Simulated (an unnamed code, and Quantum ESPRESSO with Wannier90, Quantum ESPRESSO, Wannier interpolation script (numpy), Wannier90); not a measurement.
# Ge2Mo in the unnamed code and in Quantum ESPRESSO with Wannier90

The same cell of Ge2Mo goes through two programs. Which numbers are robust?

Main program and level: unnamed code, and Quantum ESPRESSO with Wannier90; PBEsol, plane waves, spinors with spin–orbit coupling; Wannier interpolation.

### 1. The starting structure

Symmetry: I4/mmm, No. 139, tetragonal system. Conventional cell: a = 3.320 Å, b = 3.320 Å, c = 8.186 Å, α = 90.00°, β = 90.00°, γ = 90.00°. Nearest to Ge lie 5 Ge at 2.65 to 2.76 Å and 5 Mo at 2.70 to 2.77 Å. Nearest to Mo lie 10 Ge at 2.70 to 2.77 Å. Farther neighbours are not listed.

Coordinates:

```cif
data_structure
_symmetry_space_group_name_H-M 'I4/mmm'
_symmetry_Int_Tables_number 139
_cell_length_a 3.3202
_cell_length_b 3.3202
_cell_length_c 8.1864
_cell_angle_alpha 90.000
_cell_angle_beta 90.000
_cell_angle_gamma 90.000
_cell_volume 90.24
loop_
_atom_site_label
_atom_site_type_symbol
_atom_site_symmetry_multiplicity
_atom_site_Wyckoff_symbol
_atom_site_fract_x
_atom_site_fract_y
_atom_site_fract_z
_atom_site_occupancy
Ge1 Ge 4 e 0.50000 0.50000 0.16167 1
Mo1 Mo 2 a 0.00000 0.00000 0.00000 1
```

The cell is taken from the Materials Project. The cell comes from a database of computed structures and need not be a phase that has been made.

### 2. Self-consistent run, the unnamed code

Without spin–orbit coupling the spin Hall conductivity of a non-magnetic crystal vanishes, so the run uses two-component states. It also sets the energy scale for the windows of the Wannier step. A path through the zone is solved too, as a test for the model.

File input.yaml:

```yaml
crystal:
  lattice:
    - [-1.6600964644, 1.6600964644, 4.0931896642]
    - [1.6600964644, -1.6600964644, 4.0931896642]
    - [1.6600964644, 1.6600964644, -4.0931896642]
  atoms:
    - { symbol: Ge, position: [0.66167429, 0.66167429, 0.0] }
    - { symbol: Ge, position: [0.33832571, 0.33832571, 0.0] }
    - { symbol: Mo, position: [0.0, 0.0, 0.0] }
kpoints:
  mp_grid: { grid: [9, 9, 9] }
  band_path:
    path:
      - [0.0, 0.0, 0.0]
      - [0.0, 0.0, 0.5]
      - [0.25, 0.25, 0.25]
      - [0.0, 0.5, 0.0]
      - [0.0, 0.0, 0.0]
      - [0.5, 0.5, -0.5]
    npoints: 15
scf:
  occupations: { method: fermi_dirac, width: 0.05 }
  n_extra_bands: 22
  max_iter: 120
hamiltonian:
  xc: pbesol
magnetization:
  noncollinear: true
  spin_orbit: true
output:
  write_bands: true
  eigenvalues: true
checkpoint:
  write: ck
```

On the command line:

```console
$ dft run input.yaml --threads 4 --pin off --max-ram 9216MiB --backend cpu --events-out ev --progress --plain --runs-dir out
```

Numbers of over 12 decimals in the logs are rounded to 6 here.

What it wrote:

```text
[...]
k-point 0: bands = [... 38 lower, 14.6431, 14.6431, 17.3024, 17.3024, 19.6394, 19.6394, 20.4043, 20.4043, ... 18 higher]
  k-point 1: bands = [... 38 lower, 15.4263, 15.4263, 16.1907, 16.1907, 18.5402, 18.5402, 19.9232, 19.9232, ... 18 higher]
  k-point 2: bands = [... 38 lower, 14.6320, 14.6320, 15.7198, 15.7198, 18.5261, 18.5261, 20.0415, 20.0415, ... 18 higher]
  k-point 74: bands = [... 38 lower, 16.1267, 16.1267, 16.4600, 16.4600, 16.6433, 16.6433, 17.9834, 17.9834, ... 18 higher]
[key lines of the parts left out:]
SCF converged after 9 iterations
Magnetization: |M| = 0.0000 μB,  M = (+0.0000, +0.0000, +0.0000) μB
Free energy (F): -13406.517612 eV
Fermi energy:    16.867983 eV
```

It took 17 s on 4 threads of Arm Neoverse V2, shared host; peak memory 0.73 GiB; 65 s of CPU time.

Numbers from this step:

| Quantity | Value |
| --- | --- |
| Fermi energy | 16.87 eV |

The run, held to time reversal, converged; its Fermi energy lies at 16.87 eV on this program's zero.

### 3. The Wannier set

The dense sums are done on a tight-binding model made from this coarse mesh. The frozen window covers the Fermi energy, where the model has to be best; the outer window reaches high to give the trial orbitals states to project on.

Trial orbitals: Ge 4s, Ge 4p, Mo 5s, Mo 5p and Mo 4d (34 spinor functions). The windows are counted from the Fermi energy of the run before: outer to 40.8 eV above it, frozen to 3.0 eV.

input.yaml, the sections that differ from step 2:

```yaml
kpoints:
  mp_grid: { grid: [9, 9, 9] }
checkpoint:
  read: ck
output:
  wannier:
    kmesh: [6, 6, 6]
    projections:
      - { species: Ge, l: s, shell: 4 }
      - { species: Ge, l: p, shell: 4 }
      - { species: Mo, l: s, shell: 5 }
      - { species: Mo, l: p, shell: 5 }
      - { species: Mo, l: d, shell: 4 }
    seedname: w
    disentanglement:
      window: [3.22, 57.7]
      frozen_window: [3.22, 19.87]
      conv_tol: 1.0e-07
      mix: 1.0
    minimise: true
    conv_tol: 1.0e-05
    max_iter: 1500
    write_tb: true
# crystal, scf, hamiltonian, magnetization: as in step 2
```

What it wrote:

```text
[...]
Mo: the file doesn't list 5p, so it is added from the neutral free atom; the dataset's partial waves leave at most 2.4e-3 of an orbital's norm unspanned inside its sphere
[...]
Crystal: 3 atoms, lattice volume = 45.122 Å³
Basis set: ecut = 420 eV, 897 PW (Γ), FFT grids on a1+a3, a2+a3, a3
[...]
WARN: <dir> 278 periodic images of 262 elements of H(R) lie 4.88e-4 to 1.95e-3 Å beyond their element's nearest image, near the 9.77e-4 Å window within which an element is shared among its images; whether they share it moves the interpolated H(k) by 1.2e-2 eV (Frobenius norm, root mean square over the Brillouin zone); at the model's own mesh points H(k) does not change
[key lines of the parts left out:]
SCF converged after 3 iterations
Magnetization: |M| = 0.0000 μB,  M = (+0.0000, +0.0000, +0.0000) μB
Free energy (F): -13406.517612 eV
Fermi energy:    16.867978 eV
```

Elapsed: 1.8 min, on 4 threads; peak memory 2 GiB.

Read from the output:

```
gauge-invariant spread                         : 31.41 Å²
total spread                                   : 39.55 Å²
line searches of the spread                    : 112
subspace iterations                            : 172
mean miss of frozen states between mesh points : 0.01024 eV
```

The run warns that some states missed the solver's threshold; the test on the path below shows whether that reached the model.

### 4. Sums over the zone

Now the model is summed over the zone. Several meshes show the convergence; the finer ones use the symmetry of the state to skip equivalent points.

A script picks the subspace from the projections, lowers the spread by a short descent, and takes spin and orbital operators from the orthonormalised projections. Pairs of states closer than 0.02 eV are damped in the spin and orbital sums (the key broadening serves the optics alone). Meshes are rounded to multiples of the Wannier mesh, and the results are averaged over the point group, which imposes its zeros and equalities. The tops of the windows are set anew from the energies on the Wannier mesh. The key l_leaves_out drops the listed p shells from the orbital operator. 

File berry.in:

```
seed = w
model = projections
fermi_energy = 16.86798
temperature = 100
threads = 4
electrons = 14
meshes = 24 24 24  48 48 48  72 72 72
reduce_mesh = true
outer_window = 3.22 57.00
frozen_window = 3.22 19.87
subspace_iterations = 15
spread_steps = 150
start = atomic
l_leaves_out = 6  # p shells of the metals
broadening = 0.1
bands_file = bands.tsv
path = 0 0 0  -0 0 0.5  0.25 0.25 0.25  -0 0.5 0  0 0 0  0.5 0.5 -0.5
check_window = 1.5
```

On the command line:

```console
$ python berry.py berry.in
```

What it wrote:

```text
Wannier interpolation of Berry-phase quantities

 bands 124, functions 34, k-points 216 (6 6 6), neighbours 10
 states in the outer window: 80 to 94; frozen: 16 to 20
 subspace: Omega_I = 31.5215 A^2 after 15 iterations; least singular value of the projections 9.63e-02; spread descent 150 steps; share on the trial orbitals 0.9862
 total spread 40.9393 A^2
   n      centre (A)                     spread (A^2)
   1    0.2458    0.3317    5.8680     1.0013
   2    0.3588   -0.3024    5.7528     1.0824
   3    0.2645    0.3243    2.3233     1.0121
   4    0.3655   -0.2952    2.4128     1.0652
   5    0.0567    0.0752    4.8154     0.9238
   6    0.0810   -0.0700    4.8442     0.9725
[...]
sums are averaged over 32 operations of the point group (16 with time reversal)
 Fermi level of the model for 14 electrons at 100 K: 16.8930 eV (+25 meV from the typed one)

 bands on the path within 1.5 eV of the Fermi level: miss against the run's own, r.m.s. 11.2 meV, largest 49 meV (512 levels)
 model ready after 83 s

 anomalous Hall conductivity at the Fermi level (S/cm)
   mesh            T = 0: yz          zx          xy    |  T: yz          zx          xy       seconds   points summed
   24   24   24          0.0         0.0         0.0  |         0.0         0.0         0.0       8.3     13824
   48   48   48          0.0         0.0         0.0  |         0.0         0.0         0.0       7.9     12744
   72   72   72          0.0         0.0         0.0  |         0.0         0.0         0.0      20.8     35208
 mesh 24 24 24: spin Hall z:xy x:yz y:zx    -108.3       1.7      -3.4; orbital    1409.8    1817.3    1966.8; Nernst   0.000   0.000   0.000
 mesh 48 48 48: spin Hall z:xy x:yz y:zx    -112.2       2.6      -5.2; orbital    1418.2    1816.8    1960.9; Nernst   0.000   0.000   0.000
 mesh 72 72 72: spin Hall z:xy x:yz y:zx    -112.1       2.4      -5.1; orbital    1419.4    1816.9    1959.5; Nernst   0.000   0.000   0.000
 largest part removed by the averaging on the shifted mesh 24 24 24 (noise of model and mesh): ahc 8, shc 2, ohc 7

 at the Fermi level, T = 100 K: states below 14.000, density of states 0.621 /eV a cell
[...]
plasma energies xx yy zz (eV):    2.314    2.314    2.858
[...]
spin Hall conductivity ((hbar/e) S/cm); rows current, columns field
   x         0.0        0.0        0.0
             0.0        0.0        2.4
             0.0        5.1        0.0
   y         0.0        0.0       -2.4
             0.0        0.0        0.0
            -5.1        0.0        0.0
   z         0.0     -112.1        0.0
           112.1        0.0        0.0
             0.0        0.0        0.0
 orbital (atom-centred) Hall conductivity ((hbar/e) S/cm); rows current, columns field
   x         0.0        0.0        0.0
             0.0        0.0     1816.9
             0.0    -1959.5        0.0
   y         0.0        0.0    -1816.9
             0.0        0.0        0.0
          1959.5        0.0        0.0
   z         0.0     1419.4        0.0
         -1419.4        0.0        0.0
             0.0        0.0        0.0
[...]
done after 120 s
```

Elapsed: 2 min, on 4 threads; peak memory 2.4 GiB.

Counting electrons on the dense mesh moves the Fermi energy by +25 meV from the typed one; the mesh and smearing of the self-consistent run and the miss of the model all enter. All sums of the script use the moved value.

The model follows the run's bands within 1.5 eV of the Fermi energy to 11 meV r.m.s. and 49 meV at worst, inside the 50 and 400 meV that were set as limits.

On the meshes from coarse to fine the spin Hall component z:xy at 100 K reads -108, -112 and -112 (hbar/e) S/cm. The last step changes it by under 1 %, so at the Fermi energy the sum has settled for this model.

T = 100 K, mesh [72, 72, 72]. Table of spin Hall conductivity by shift of the Fermi energy, zero at the neutral filling; values in (hbar/e) S/cm:

| shift of the Fermi energy (eV) | z:xy | x:yz | y:zx |
| --- | --- | --- | --- |
| -1.50 | -276 | -505 | -463 |
| -1.40 | -223 | -372 | -356 |
| -1.35 | -206 | -284 | -277 |
| -1.25 | -190 | -180 | -183 |
| -1.20 | -183 | -175 | -184 |
| -1.10 | -167 | -209 | -226 |
| -1.00 | -151 | -182 | -189 |
| -0.95 | -145 | -164 | -165 |
| -0.85 | -135 | -147 | -131 |
| -0.75 | -123 | -127 | -104 |
| -0.70 | -117 | -118 | -91.1 |
| -0.60 | -101 | -70.6 | -60.2 |
| -0.55 | -90 | -27.3 | -43 |
| -0.45 | -93.6 | -42.2 | -30.6 |
| -0.35 | -144 | -34.5 | -10.9 |
| -0.30 | -144 | -26.7 | -11.7 |
| -0.20 | -133 | -14.8 | -10.6 |
| -0.10 | -122 | -5 | -7.7 |
| -0.05 | -116 | -1.1 | -6.9 |
| 0.00 | -112 | 2.4 | -5.1 |
| 0.05 | -107 | 7.2 | 3.1 |
| 0.10 | -102 | 11.2 | 7 |
| 0.20 | -91 | 22.7 | 6.6 |
| 0.30 | -77.4 | 33.1 | 10.8 |
| 0.35 | -72.7 | 39.6 | 14.1 |
| 0.45 | -29.2 | 60 | 35.3 |
| 0.55 | -71.2 | 51.9 | 30.7 |
| 0.60 | -80.1 | 53 | 33 |
| 0.70 | -53.5 | 19.6 | 15.3 |
| 0.75 | -13.2 | 13 | 17.7 |
| 0.85 | -94.8 | 59.6 | 49.4 |
| 0.95 | -146 | 126 | 118 |
| 1.00 | -172 | 174 | 169 |
| 1.10 | -194 | 169 | 158 |
| 1.20 | -213 | 154 | 175 |
| 1.25 | -222 | 120 | 165 |
| 1.35 | -262 | 174 | 241 |
| 1.40 | -242 | 232 | 305 |
| 1.50 | -182 | 340 | 417 |

### 5. Self-consistent run, Quantum ESPRESSO

The second program starts from the same cell.

File scf.in:

```
&control
  calculation = 'scf', prefix = 'w', outdir = './tmp', pseudo_dir = './pseudo'
/
&system
  ibrav = 0, nat = 3, ntyp = 2
  ecutwfc = 68
  occupations = 'smearing', smearing = 'fd', degauss = 0.003675
  nbnd = 65
  noncolin = .true., lspinorb = .true.
/
&electrons
  conv_thr = 1e-09, mixing_beta = 0.4, mixing_mode = 'plain', electron_maxstep = 100
/
CELL_PARAMETERS angstrom
 -1.66009646 1.66009646 4.09318966
 1.66009646 -1.66009646 4.09318966
 1.66009646 1.66009646 -4.09318966
ATOMIC_SPECIES
 Ge 1.0 Ge.upf
 Mo 1.0 Mo.upf
ATOMIC_POSITIONS crystal
 Ge 0.66167429 0.66167429 0.00000000
 Ge 0.33832571 0.33832571 0.00000000
 Mo 0.00000000 0.00000000 0.00000000
K_POINTS automatic
 9 9 9 0 0 0
```

On the command line:

```console
$ OMP_NUM_THREADS=1 mpirun -n 4 pw.x -nk 4 -in scf.in > scf.out
```

What it wrote:

```text
[excerpt: banner, timings and solver notes left out]
Program PWSCF v.7.5 starts
     bravais-lattice index     =            0
     lattice parameter (alat)  =       8.9170  a.u.
     unit-cell volume          =     304.4985 (a.u.)^3
     number of atoms/cell      =            3
     number of atomic types    =            2
     number of electrons       =        42.00
     number of Kohn-Sham states=           65
[...]
Called by electrons:
     Called by c_bands:
     Called by *egterg:
     Called by h_psi:
     General routines
     Parallel routines
=------------------------------------------------------------------------------=
   JOB DONE.
=------------------------------------------------------------------------------=
=------------------------------------------------------------------------------=
   JOB DONE.
=------------------------------------------------------------------------------=
[key lines of the parts left out:]
!    total energy              =    -497.33679137 Ry
the Fermi energy is    17.9454 ev
convergence has been achieved in   9 iterations
```

This step gave:

- Fermi energy: 17.95 eV

The run, held to time reversal, converged; its Fermi energy lies at 17.95 eV on this program's zero.

### 6. Non-self-consistent run

This interface needs every point of a uniform mesh, without symmetry, and many empty states for the outer window.

File nscf.in:

```
&control
  calculation = 'nscf', prefix = 'w', outdir = './tmp', pseudo_dir = './pseudo', verbosity = 'low'
/
&system
  ibrav = 0, nat = 3, ntyp = 2
  ecutwfc = 68
  occupations = 'smearing', smearing = 'fd', degauss = 0.003675
  nbnd = 98
  noncolin = .true., lspinorb = .true.
  nosym = .true., noinv = .true.
/
&electrons
  conv_thr = 1e-09, mixing_beta = 0.4, mixing_mode = 'plain', electron_maxstep = 100, diago_full_acc = .true.
/
CELL_PARAMETERS angstrom
 -1.66009646 1.66009646 4.09318966
 1.66009646 -1.66009646 4.09318966
 1.66009646 1.66009646 -4.09318966
ATOMIC_SPECIES
 Ge 1.0 Ge.upf
 Mo 1.0 Mo.upf
ATOMIC_POSITIONS crystal
 Ge 0.66167429 0.66167429 0.00000000
 Ge 0.33832571 0.33832571 0.00000000
 Mo 0.00000000 0.00000000 0.00000000
K_POINTS crystal
216
 0.0000000000 0.0000000000 0.0000000000 0.00462963
 0.0000000000 0.0000000000 0.1666666667 0.00462963
 0.0000000000 0.0000000000 0.3333333333 0.00462963
 ... (the rest of the uniform mesh)
```

On the command line:

```console
$ OMP_NUM_THREADS=1 mpirun -n 4 pw.x -nk 4 -in nscf.in > nscf.out
```

What it wrote:

```text
[excerpt: banner, timings and solver notes left out]
[banner, memory and clock lines left out]
     bravais-lattice index     =            0
     lattice parameter (alat)  =       8.9170  a.u.
     unit-cell volume          =     304.4985 (a.u.)^3
     number of atoms/cell      =            3
     number of atomic types    =            2
     number of electrons       =        42.00
     number of Kohn-Sham states=           98
     kinetic-energy cutoff     =      68.0000  Ry
     charge density cutoff     =     272.0000  Ry
[...]
Dense  grid:    23077 G-vectors     FFT dimensions: (  48,  48,  48)
     The potential is recalculated from file :
     ./tmp/w.save/charge-density
     Starting wfcs are   56 randomized atomic wfcs +   42 random wfcs
     Band Structure Calculation
     End of band structure calculation
     Number of k-points >= 100: set verbosity='high' to print the bands.
     the Fermi energy is    17.9445 ev
     (compare with:    17.9454 eV, computed in scf)
     XML data file, pseudopotentials, collected wavefunctions
```

### 7. The interface to Wannier90

Overlaps between neighbouring points give spreads and the position operator; the spin matrices serve the spin current.

File pw2wan.in:

```
&inputpp
  outdir = './tmp', prefix = 'w', seedname = 'w'
  write_mmn = .true., write_amn = .true., write_spn = .true., spn_formatted = .true.
/
```

On the command line:

```console
$ OMP_NUM_THREADS=1 mpirun -n 4 pw2wannier90.x -in pw2wan.in > pw2wannier90.out
```

What it wrote:

```text
[excerpt: banner, timings and solver notes left out]
[banner, memory and clock lines left out]
     Reading nscf_save data
     ./tmp/w.save/
     IMPORTANT: XC functional enforced from input :
     Exchange-correlation= PBESOL
                           (   1   4  10   8   0   0   0)
     Any further DFT definition will be discarded
     Please, verify this is what you really want
     Reading collected, re-writing distributed wavefunctions
      Spin CASE ( non-collinear )
  Wannier mode is: standalone
  -----------------
  *** Reading nnkp
  -----------------
[...]
-0.000000   -0.000000    1.147920  1  1  1    1.000000
[... cut ...]
  *** Compute  A projections
  Number of local k points =      216
  AMN calculated
  ---------------
  *** Compute  M
  ---------------
  Number of local k points =      216
  MMN calculated
  ------------------
  *** Compute  Spin
  ------------------
  Number of local k points =      216
  SPIN calculated
  *** Orbital terms are not computed
  *** SHC terms are not computed
  ----------------
  *** Write bands
  ----------------
  *** Plot info is not printed
  *** Parity info is not printed
  ------------
  *** Stop pp
  ------------
     Internal routines:
     Internal routines:
```

Hardware: 4 MPI ranks.

### 8. Wannier90

The subspace is chosen for smoothness across the zone with the frozen states kept; with no localisation steps the functions are the projections of the trial orbitals on that subspace.

File w.win:

```
num_wann = 34
num_bands = 70
exclude_bands = 1-28
dis_win_max = 48.14
dis_froz_max = 20.95
dis_num_iter = 100
dis_conv_tol = 1e-7
dis_mix_ratio = 0.8
num_iter = 0
conv_tol = 1e-6
conv_window = 4
num_print_cycles = 50
guiding_centres = true
spinors = true
spn_formatted = true
write_u_matrices = true
begin projections
f=0.661674,0.661674,0.000000:s;p
f=0.338326,0.338326,0.000000:s;p
f=0.000000,0.000000,0.000000:s;p;d
end projections
begin unit_cell_cart
ang
 -1.66009646 1.66009646 4.09318966
 1.66009646 -1.66009646 4.09318966
 1.66009646 1.66009646 -4.09318966
end unit_cell_cart
begin atoms_frac
Ge 0.66167429 0.66167429 0.00000000
Ge 0.33832571 0.33832571 0.00000000
Mo 0.00000000 0.00000000 0.00000000
end atoms_frac
mp_grid = 6 6 6
begin kpoints
 0.0000000000 0.0000000000 0.0000000000
 0.0000000000 0.0000000000 0.1666666667
 0.0000000000 0.0000000000 0.3333333333
 ... (the rest of the uniform mesh)
end kpoints
```

On the command line:

```console
$ OMP_NUM_THREADS=1 mpirun -n 4 wannier90.x w > wannier90.out
```

What it wrote:

```text
[excerpt: banners, tables of k-points and intermediate centres left out]
                                    SYSTEM
                                    ------
                              Lattice Vectors (Ang)
                    a_1    -1.660096   1.660096   4.093190
                    a_2     1.660096  -1.660096   4.093190
                    a_3     1.660096   1.660096  -4.093190
                   Unit Cell Volume:      45.12202  (Ang^3)
                        Reciprocal-Space Vectors (Ang^-1)
                    b_1     0.000000   1.892416   0.767517
[...]
 All done: wannier90 exiting
```

Hardware: 4 MPI ranks.

Wannier90's subspace iteration was stopped at its cap, which is common practice; the check of the interpolation is the first test of the model.

This step gave:

```
gauge-invariant spread : 34.33 Å²
diagonal spread        : 0.002779 Å²
off-diagonal spread    : 25.31 Å²
total spread           : 59.64 Å²
```

Interpolated by postw90 (geninterp) along a path through the zone, the model misses the run's bands near the Fermi energy by 5.4 meV r.m.s. (20 meV at most).

[end of part 1 of 2]

[Logs and program files are shortened in this print: banners, set-up blocks, solver, clock and traceback lines can be left out without a mark of their own.]

[Logs are printed without paths, hosts, clocks, repeated set-up lines and the standing remarks that a program may print on its own settings, such as how far it seeks lower states.]

[Hosts, paths, dates, database ids (printed as entryN), source tags and the programs' standing remarks are cut or masked in the printed files.]

[Where a cell is said to come from a database of computed structures, the database is the Materials Project.]

[Lattice constants of own cells that a recipe calls measured were typed without a cited source.]
